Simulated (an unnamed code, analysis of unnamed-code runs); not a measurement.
# Na2MoO4 (Fd-3m): V_Na, q = −1

Wanted: the geometry of V_Na at charge −1 in Na2MoO4 (Fd-3m), and the states that it brings. We take a cell of 56 host atoms with 1 Na taken out.

Method: plane-wave PAW DFT, PBEsol; relaxation and single points of a defect supercell at fixed charge in a uniform background, in the unnamed code.

## (1) Set-up

The cell holds 55 atoms: 15 Na, 8 Mo and 32 O. Its edges and angles: a = 9.086 Å, b = 9.086 Å, c = 9.086 Å, α = 90.0°, β = 90.0°, γ = 90.0°. It derives from Na2MoO4 (space group Fd-3m). Nearest the centre at fractional (0.375, 0.625, 0.875): O53 at 2.39 Å, O24 at 2.39 Å, O43 at 2.39 Å, O33 at 2.39 Å, O49 at 2.39 Å, O29 at 2.39 Å, Na4 at 3.21 Å, Na7 at 3.21 Å. The cell carries charge −1.

Screening for the image-charge correction: ε∞ = 2.94, ε0 = 6.43, from a response run on this crystal (DFPT, PBEsol) at that run's own cell.

The cell's shortest repeat is 9.1 Å.

## (2) Relaxing the atoms, PBEsol

Each atom starts 0.05 Å or so off its site in a random direction: a symmetric start keeps its symmetry, and would miss off-centre moves and Jahn–Teller distortions. Forces are taken at the zone centre alone. The cell holds 1 electron more than the neutral one, with a uniform background that keeps it neutral on the whole.

The input, qm1.relax_smeared/input.yaml:

```yaml
crystal:
  lattice:
    - [9.08595436, 0.0, 0.0]
    - [0.0, 9.08595436, 0.0]
    - [0.0, 0.0, 9.08595436]
  atoms:
    - { symbol: Na, position: [0.125, 0.125, 0.125] }
    - { symbol: Na, position: [0.125, 0.625, 0.625] }
    - { symbol: Na, position: [0.625, 0.125, 0.625] }
    - { symbol: Na, position: [0.625, 0.625, 0.125] }
    - { symbol: Na, position: [0.125, 0.375, 0.375] }
    - { symbol: Na, position: [0.125, 0.875, 0.875] }
    - { symbol: Na, position: [0.625, 0.375, 0.875] }
    - { symbol: Na, position: [0.625, 0.875, 0.375] }
    - { symbol: Na, position: [0.375, 0.375, 0.125] }
    - { symbol: Na, position: [0.375, 0.875, 0.625] }
    - { symbol: Na, position: [0.875, 0.375, 0.625] }
    - { symbol: Na, position: [0.875, 0.875, 0.125] }
    - { symbol: Na, position: [0.375, 0.125, 0.375] }
    - { symbol: Na, position: [0.375, 0.625, 0.875] }
    - { symbol: Na, position: [0.875, 0.125, 0.875] }
    - { symbol: Na, position: [0.875, 0.625, 0.375] }
    - { symbol: Mo, position: [0.0, 0.0, 0.5] }
    - { symbol: Mo, position: [0.0, 0.5, 0.0] }
    - { symbol: Mo, position: [0.5, 0.0, 0.0] }
    - { symbol: Mo, position: [0.5, 0.5, 0.5] }
    - { symbol: Mo, position: [0.25, 0.25, 0.75] }
    - { symbol: Mo, position: [0.25, 0.75, 0.25] }
    - { symbol: Mo, position: [0.75, 0.25, 0.25] }
    - { symbol: Mo, position: [0.75, 0.75, 0.75] }
    - { symbol: O, position: [0.36275191, 0.36275191, 0.86275191] }
    - { symbol: O, position: [0.36275191, 0.86275191, 0.36275191] }
    - { symbol: O, position: [0.86275191, 0.36275191, 0.36275191] }
    - { symbol: O, position: [0.86275191, 0.86275191, 0.86275191] }
    - { symbol: O, position: [0.38724809, 0.11275191, 0.11275191] }
    - { symbol: O, position: [0.38724809, 0.61275191, 0.61275191] }
    - { symbol: O, position: [0.88724809, 0.11275191, 0.61275191] }
    - { symbol: O, position: [0.88724809, 0.61275191, 0.11275191] }
    - { symbol: O, position: [0.11275191, 0.11275191, 0.38724809] }
    - { symbol: O, position: [0.11275191, 0.61275191, 0.88724809] }
    - { symbol: O, position: [0.61275191, 0.11275191, 0.88724809] }
    - { symbol: O, position: [0.61275191, 0.61275191, 0.38724809] }
    - { symbol: O, position: [0.11275191, 0.38724809, 0.11275191] }
    - { symbol: O, position: [0.11275191, 0.88724809, 0.61275191] }
    - { symbol: O, position: [0.61275191, 0.38724809, 0.61275191] }
    - { symbol: O, position: [0.61275191, 0.88724809, 0.11275191] }
    - { symbol: O, position: [0.13724809, 0.13724809, 0.86275191] }
    - { symbol: O, position: [0.13724809, 0.63724809, 0.36275191] }
    - { symbol: O, position: [0.63724809, 0.13724809, 0.36275191] }
    - { symbol: O, position: [0.63724809, 0.63724809, 0.86275191] }
    - { symbol: O, position: [0.13724809, 0.36275191, 0.63724809] }
    - { symbol: O, position: [0.13724809, 0.86275191, 0.13724809] }
    - { symbol: O, position: [0.63724809, 0.36275191, 0.13724809] }
    - { symbol: O, position: [0.63724809, 0.86275191, 0.63724809] }
    - { symbol: O, position: [0.38724809, 0.38724809, 0.38724809] }
    - { symbol: O, position: [0.38724809, 0.88724809, 0.88724809] }
    - { symbol: O, position: [0.88724809, 0.38724809, 0.88724809] }
    - { symbol: O, position: [0.88724809, 0.88724809, 0.38724809] }
    - { symbol: O, position: [0.36275191, 0.13724809, 0.63724809] }
    - { symbol: O, position: [0.36275191, 0.63724809, 0.13724809] }
    - { symbol: O, position: [0.86275191, 0.13724809, 0.13724809] }
    - { symbol: O, position: [0.86275191, 0.63724809, 0.63724809] }
  supercell: [1, 1, 1]
  defects: [{ vacancy: 13 }]
total_charge: -1
basis:
  ecutwfc: 420
  xc_grid: 2
hamiltonian:
  xc: pbesol
  pseudopotentials: { kind: paw, paw: { folder: soft_1 }, xc_functional: pbe }
kpoints:
  mp_grid: { grid: [1, 1, 1] }
scf:
  occupations: { method: fermi_dirac, width: 0.01 }
  max_iter: 100
output:
  forces: true
  charged_corrections: { epsilon: 2.94, static_epsilon: 6.43 }
relax:
  f_tol: 0.01
  max_steps: 80
  random_displacement: { amplitude: 0.05, seed: 5384 }
checkpoint:
  write: "../qm1.relax_smeared.run"
  compress: false
  write_wavefunctions: true
  write_every: 100000
```

The run is started by

```
> dft run input.yaml --threads 4 --pin off --max-ram 7536MiB --backend cpu --events-out ev --progress --plain --runs-dir out
```

Numbers of over 12 decimals in the logs are rounded to 6 here.

What it wrote:

```text
[... repeated set-up lines and file paths are left out, and long positions are rounded to six places ...]
Engine: dft, aarch64-unknown-linux-gnu
Pseudopotentials: kind: paw
Pseudopotential: Na, paw, valence charge 9, recommended cutoff 420 eV (normal), soft_1/Na.paw
Pseudopotential: Mo, paw, valence charge 14, recommended cutoff 420 eV (normal), soft_1/Mo.paw
Pseudopotential: O, paw, valence charge 6, recommended cutoff 420 eV (normal), soft_1/O.paw
Functional definition: PBEsol
  exchange = pbesol_x
  correlation = pbesol_c
Crystal: 55 atoms, lattice volume = 750.087 Å³
Basis set: ecut = 420 eV, 14771 PW (Γ), exchange–correlation on 128×128×128 points (8 copies of the dense FFT grid, shifted against one another)
Bands: 275, of which v1, the nominal top of the filled ones, is band 220 counted from 1 (219 counted from 0)
Symmetry: 1 space group operations
k-points: 1
Non-local potential: Na, projectors of the file, l = 0: 3, l = 1: 2, l = 2: 1
Non-local potential: Mo, projectors of the file, l = 0: 3, l = 1: 2, l = 2: 2, l = 3: 1
Non-local potential: O, projectors of the file, l = 0: 2, l = 1: 2, l = 2: 1
PAW form: soft (Blöchl's): semilocal exchange-correlation on the pseudo side does not see the compensation charge
PAW frozen core: Na, regenerated for the run's functional, and the local potential with it (the file was generated under x = pbe(κ = 0.804, μ = 0.219515), c = pbe(β = 0.066725))
PAW frozen core: Mo, regenerated for the run's functional, and the local potential with it (the file was generated under x = pbe(κ = 0.804, μ = 0.219515), c = pbe(β = 0.066725))
PAW frozen core: O, regenerated for the run's functional, and the local potential with it (the file was generated under x = pbe(κ = 0.804, μ = 0.219515), c = pbe(β = 0.066725))
PAW one-centre angular grid: Na, 110 points (default); XC on 64 Gauss nodes
PAW one-centre angular grid: Mo, 590 points (default); XC on 64 Gauss nodes
PAW one-centre angular grid: O, 110 points (default); XC on 64 Gauss nodes
Initial density: superposition of atomic densities (chi_scale 0.1, normalization cell, long waves kept (reshape's long-wave potential 0.37 eV rms))
Initial wavefunctions: pseudopotential atomic-orbital guess
Functional: x = pbesol(κ = 0.804, μ = 0.123457), c = pbesol(β = 0.046)
SCF iter   1: F=—  HF=-79334.677884 eV  |F-HF|=—  |Δ(HF+E_count)|=         —  Δρ=1.15e-1  dr2=1.80e2  ethr=3.10e-3  ⟨swp⟩=6.0  Hψ=972  notcnv=0
preconditioner: auto → Resta (q_TF=auto, 2.496 Å⁻¹)  ε∞=3.9  [insulator: Δε(μ)=3.779 eV  Ē_g=12.656 eV  σ=0.010 eV  W_gap=1.00  n_scr=202 (ndim 8)  ℏωp=21.7 eV  f_vac=0.008  D(μ)=0.00/eV (n_scr^D=0)  ε∞_Penn≈3.9]
SCF iter   2: F=—  HF=-79299.626163 eV  |F-HF|=—  |Δ(HF+E_count)|=    3.51e1  Δρ=5.25e-2  dr2=4.55e1  ethr=3.10e-3  ⟨swp⟩=3.0  Hψ=547  notcnv=0  defer=46
SCF iter   3: F=—  HF=-79289.319453 eV  |F-HF|=—  |Δ(HF+E_count)|=    1.03e1  Δρ=1.14e-2  dr2=1.15e0  ethr=3.10e-3  ⟨swp⟩=3.0  Hψ=735  notcnv=0  defer=47
SCF iter   4: F=—  HF=-79289.061810 eV  |F-HF|=—  |Δ(HF+E_count)|=   2.58e-1  Δρ=4.01e-3  dr2=1.44e-1  ethr=2.62e-4  ⟨swp⟩=4.0  Hψ=440  notcnv=0  defer=47
SCF iter   5: F=—  HF=-79289.042035 eV  |F-HF|=—  |Δ(HF+E_count)|=   1.98e-2  Δρ=9.81e-4  dr2=9.14e-3  ethr=3.28e-5  ⟨swp⟩=5.0  Hψ=456  notcnv=0  defer=47
SCF iter   6: F=—  HF=-79289.044016 eV  |F-HF|=—  |Δ(HF+E_count)|=   1.98e-3  Δρ=3.58e-4  dr2=1.22e-3  ethr=2.08e-6  ⟨swp⟩=3.0  Hψ=450  notcnv=0  defer=47
SCF iter   7: F=—  HF=-79289.052203 eV  |F-HF|=—  |Δ(HF+E_count)|=   8.19e-3  Δρ=8.25e-5  dr2=7.67e-5  ethr=2.77e-7  ⟨swp⟩=2.0  Hψ=456  notcnv=0  defer=47
SCF iter   8: F=—  HF=-79289.052299 eV  |F-HF|=—  |Δ(HF+E_count)|=   9.63e-5  Δρ=2.93e-5  dr2=1.02e-5  ethr=1.74e-8  ⟨swp⟩=2.0  Hψ=341  notcnv=0  defer=47
SCF iter   9: F=-79289.052309 eV  HF=-79289.052308 eV  |F-HF|=8.95e-7  |Δ(HF+E_count)|=   8.49e-6  Δρ=8.87e-6  dr2=7.82e-7  ethr=5.68e-10  ⟨swp⟩=4.0  Hψ=815  notcnv=0
SCF 1 converged in 9 iterations: F = -79289.052309 eV  dr2 = 7.82e-7
  greatest PAW one-centre occupation: 0.999 electrons in one spin orbital (limit 2), on the Na atom at site 11 (counted from 0), in its partial waves of l = 0
relax step   1: F+E_penalty+E_count = -79289.05230887 eV  Δ(F+E_penalty+E_count) = +0.000e0 eV  max|allowed force component| = 4.322e0 eV/Å  Δτ_max = 0.0000 Å  (9 SCF iters, dr2 threshold 2.50e-6 eV, accepted)
[... the SCF cycles and remarks between the steps are left out from here to the last step ...]
relax step   2: F+E_penalty+E_count = -79290.81061324 eV  Δ(F+E_penalty+E_count) = -1.758e0 eV  max|allowed force component| = 9.398e-1 eV/Å  Δτ_max = 0.1291 Å  (7 SCF iters, dr2 threshold 1.00e-4 eV, accepted)
relax step   3: F+E_penalty+E_count = -79290.98898417 eV  Δ(F+E_penalty+E_count) = -1.784e-1 eV  max|allowed force component| = 3.401e-2 eV/Å  Δτ_max = 0.1068 Å  (6 SCF iters, dr2 threshold 5.52e-5 eV, accepted)
relax step   4: F+E_penalty+E_count = -79290.98899957 eV  Δ(F+E_penalty+E_count) = -1.540e-5 eV  max|allowed force component| = 3.439e-2 eV/Å  Δτ_max = 0.0000 Å  (7 SCF iters, accepted)
SCF iter   1: F=—  HF=-79290.985428 eV  |F-HF|=—  |Δ(HF+E_count)|=         —  Δρ=7.10e-4  dr2=2.15e-3  ethr=1.25e-5  ⟨swp⟩=5.0  Hψ=623  notcnv=0  defer=45
SCF iter   2: F=—  HF=-79290.985086 eV  |F-HF|=—  |Δ(HF+E_count)|=   3.42e-4  Δρ=3.97e-4  dr2=6.54e-4  ethr=4.88e-7  ⟨swp⟩=1.0  Hψ=317  notcnv=0  defer=45
SCF iter   3: F=—  HF=-79290.984985 eV  |F-HF|=—  |Δ(HF+E_count)|=   1.01e-4  Δρ=2.22e-4  dr2=2.86e-4  ethr=1.49e-7  ⟨swp⟩=2.0  Hψ=348  notcnv=0  defer=45
SCF iter   4: F=—  HF=-79290.984938 eV  |F-HF|=—  |Δ(HF+E_count)|=   4.72e-5  Δρ=3.26e-5  dr2=6.92e-6  ethr=6.50e-8  ⟨swp⟩=2.0  Hψ=400  notcnv=0  defer=45
SCF iter   5: F=—  HF=-79290.990122 eV  |F-HF|=—  |Δ(HF+E_count)|=   5.18e-3  Δρ=3.14e-5  dr2=6.27e-6  ethr=1.57e-9  ⟨swp⟩=3.0  Hψ=451  notcnv=0  defer=45
SCF iter   6: F=—  HF=-79290.990123 eV  |F-HF|=—  |Δ(HF+E_count)|=   4.68e-7  Δρ=8.62e-6  dr2=5.52e-7  ethr=1.42e-9  ⟨swp⟩=2.0  Hψ=324  notcnv=0  defer=45
SCF iter   7: F=—  HF=-79290.990123 eV  |F-HF|=—  |Δ(HF+E_count)|=   4.69e-7  Δρ=6.51e-6  dr2=3.22e-7  ethr=1.26e-10  ⟨swp⟩=2.0  Hψ=401  notcnv=0  defer=45
SCF iter   8: F=-79290.990123 eV  HF=-79290.990123 eV  |F-HF|=6.12e-8  |Δ(HF+E_count)|=   3.82e-8  Δρ=3.20e-6  dr2=7.93e-8  ethr=2.27e-11  ⟨swp⟩=2.0  Hψ=831  notcnv=0
SCF 5 converged in 8 iterations: F = -79290.990123 eV  dr2 = 7.93e-8
relax step   5: F+E_penalty+E_count = -79290.99012334 eV  Δ(F+E_penalty+E_count) = -1.124e-3 eV  max|allowed force component| = 3.834e-3 eV/Å  Δτ_max = 0.0101 Å  (8 SCF iters, accepted)
NSCF: frozen V_eff on 1 k-points
the band table was solved once a step of the walk had ended and its energy, with any forces and stress, was formed, with the checks that follow a solve (1001 applications of the Hamiltonian). They found nothing against the state; [...]
SCF converged after 8 iterations
Free energy (F): -79290.990123 eV
Harris-Foulkes:  -79290.990123 eV  (|F-HF|=6.12e-8)
Internal energy: -79290.990123 eV  (E = F + TS)
E sigma→0 (E₀):  -79290.990123 eV
Fermi energy:    6.141851 eV
--- Per-component energies (eV) ---
  E_band       = -5491.842829
  E_kinetic    = 10448.661778
  E_local      = -43878.292510  (includes V_loc(G=0)·N_el)
  E_nonlocal   = 7046.196064
  E_hartree    = 15180.186805
  E_xc         = -4207.716243
  E_vxc        = -5357.236534  (∫ρ·V_xc dr)
  E_paw        = -34489.846009  (= ΣΔE_a)
  E_vpaw       = -4111.575456  (= ΣTr[D̂ρ^β])
  E_aug_tail   = 0.025867  (compensation charges beyond the density's cutoff)
  E_ewald      = -29393.829895
  E_core_change = 3.624020  (= ΣΔE_core)
  E_smearing   = -0.000000  (= −TS)
  E_closure    = 0.000000  (closes the sum)
  E_deformation_potential = -13.587557  (in the stress; not in F)
  Σ components = -79290.990123   (vs F -79290.990123, Δ=0.00e0)
--- Forces (eV/Å), atoms counted from 1 ---
  atom   1  Na     0.00023065     0.00087495    -0.00006862
  atom   2  Na     0.00189294    -0.00103789     0.00232706
  [... 1 atom left out ...]
  atom   4  Na    -0.00227323     0.00144051    -0.00202731
  [... 1 atom left out ...]
  atom   6  Na     0.00213195    -0.00236193     0.00143512
  atom   7  Na    -0.00159554     0.00200709    -0.00077372
  [... 1 atom left out ...]
  atom   9  Na    -0.00279801     0.00301487    -0.00350932
  [... 14 atoms left out ...]
  atom  24  O     -0.00045836     0.00229281    -0.00043472
  [... 4 atoms left out ...]
  atom  29  O      0.00115459    -0.00063716     0.00233973
  [... 3 atoms left out ...]
  atom  33  O      0.00225259     0.00039841     0.00001505
  [... 9 atoms left out ...]
  atom  43  O     -0.00183126     0.00038126    -0.00056686
  [... 5 atoms left out ...]
  atom  49  O      0.00121745    -0.00234135     0.00062618
  [... 3 atoms left out ...]
  atom  53  O     -0.00054066    -0.00050205    -0.00352108
  [... 2 atoms left out ...]
  max |Σ_I F_I| component: 2.05e-5 eV/Å
--- Charged-cell corrections in eV (Makov–Payne, q = -1.000 e, ε = 6.430) ---
  F (periodic)     = -79290.990123  (uncorrected; the corrections below are reported, never added to it)
  E_corr1          = +0.349659  (monopole, q²α_M/2εL)
  F Makov-Payne    = -79290.640464  (F + E_corr1; no measured alignment; for a localised charge, not one spread in a band: unchecked)
  no potential alignment in this run, which stands beside a crystal: run the host's input off dft write-host-input, and read the two finished runs by dft place-levels (neither reads a slab, a wire or a sheet, whose cell leaves a vacuum)
--- Band table (eV) ---
  k-point 0: bands = ["-56.3566", "-56.3561", "-56.2442", "-56.2440", [... 267 left out ...] "13.8989", "13.9672", "13.9673", "14.0096"]
--- Relaxed structure (5 steps of the walk, 5 accepted, 0 SCFs on fresh bases) ---
  F+E_penalty+E_count = -79290.99012334 eV   max|allowed force component| = 3.834e-3 eV/Å
  atoms:
    - { symbol: Na, position: [0.126312, 0.125133, 0.124013] }
    - { symbol: Na, position: [0.135314, 0.619223, 0.635677] }
    [... 1 atom left out ...]
    - { symbol: Na, position: [0.614683, 0.631084, 0.114995] }
    [... 1 atom left out ...]
    - { symbol: Na, position: [0.135287, 0.864852, 0.881282] }
    - { symbol: Na, position: [0.614621, 0.385505, 0.869361] }
    [... 1 atom left out ...]
    - { symbol: Na, position: [0.369114, 0.385436, 0.115094] }
    [... 14 atoms left out ...]
    - { symbol: O, position: [0.360461, 0.348897, 0.860875] }
    [... 4 atoms left out ...]
    - { symbol: O, position: [0.389493, 0.610635, 0.599040] }
    [... 3 atoms left out ...]
    - { symbol: O, position: [0.098720, 0.610657, 0.889864] }
    [... 9 atoms left out ...]
    - { symbol: O, position: [0.651231, 0.639697, 0.860814] }
    [... 5 atoms left out ...]
    - { symbol: O, position: [0.389470, 0.901416, 0.889846] }
    [... 3 atoms left out ...]
    - { symbol: O, position: [0.360508, 0.639685, 0.151685] }
    [... 2 atoms left out ...]
```

The job ended after 25 s (4 threads of Arm Neoverse V1, shared host; peak memory 0.96 GiB).

Step by step:

| step | energy less that of the first step (eV) | largest force component (eV/Å) |
| --- | --- | --- |
| 1 | 0.0000 | 4.3217 |
| 2 | -1.7583 | 0.9398 |
| 3 | -1.9367 | 0.0340 |
| 4 | -1.9367 | 0.0344 |
| 5 | -1.9378 | 0.0038 |

The atoms that moved most (Å, from the sites as typed, ahead of the random displacement, the mean shift of all atoms taken out):

| atom | dx | dy | dz | length |
| --- | --- | --- | --- | --- |
| Na7 | -0.094 | 0.094 | -0.054 | 0.144 |
| Na2 | 0.094 | -0.054 | 0.094 | 0.143 |
| Na4 | -0.094 | 0.054 | -0.094 | 0.143 |
| Na10 | 0.054 | -0.094 | 0.094 | 0.143 |
| Na6 | 0.094 | -0.094 | 0.054 | 0.143 |
| Na9 | -0.053 | 0.093 | -0.093 | 0.142 |
| O53 | -0.020 | 0.021 | 0.128 | 0.131 |
| O29 | 0.021 | -0.021 | -0.128 | 0.131 |

The largest force component ends at 0.0038 eV/Å, within the tolerance of 0.01 eV/Å. The energy fell by 1.94 eV, counted from the randomly displaced start.

The atoms nearest to the centre after the run:

| atom | distance (Å) |
| --- | --- |
| O29 | 2.514 |
| O24 | 2.515 |
| O43 | 2.517 |
| O33 | 2.517 |
| O49 | 2.519 |
| O53 | 2.521 |
| Na2 | 3.078 |
| Na7 | 3.079 |
| Na10 | 3.079 |
| Na6 | 3.082 |
| Na9 | 3.082 |
| Na4 | 3.082 |

(Continued in part 2 of 2.)

[Logs are printed without paths, hosts, clocks, repeated set-up lines and the standing remarks that a program may print on its own settings, such as how far it seeks lower states.]

[Hosts, paths, dates, database ids (printed as entryN), source tags and the programs' standing remarks are cut or masked in the printed files.]

[A defect's name tells the site on which it was built; relaxed atoms can leave that site.]

[For some hosts the program warned that the k-mesh of the response run may be too coarse for force constants and the static dielectric constant; such warnings are not shown here.]
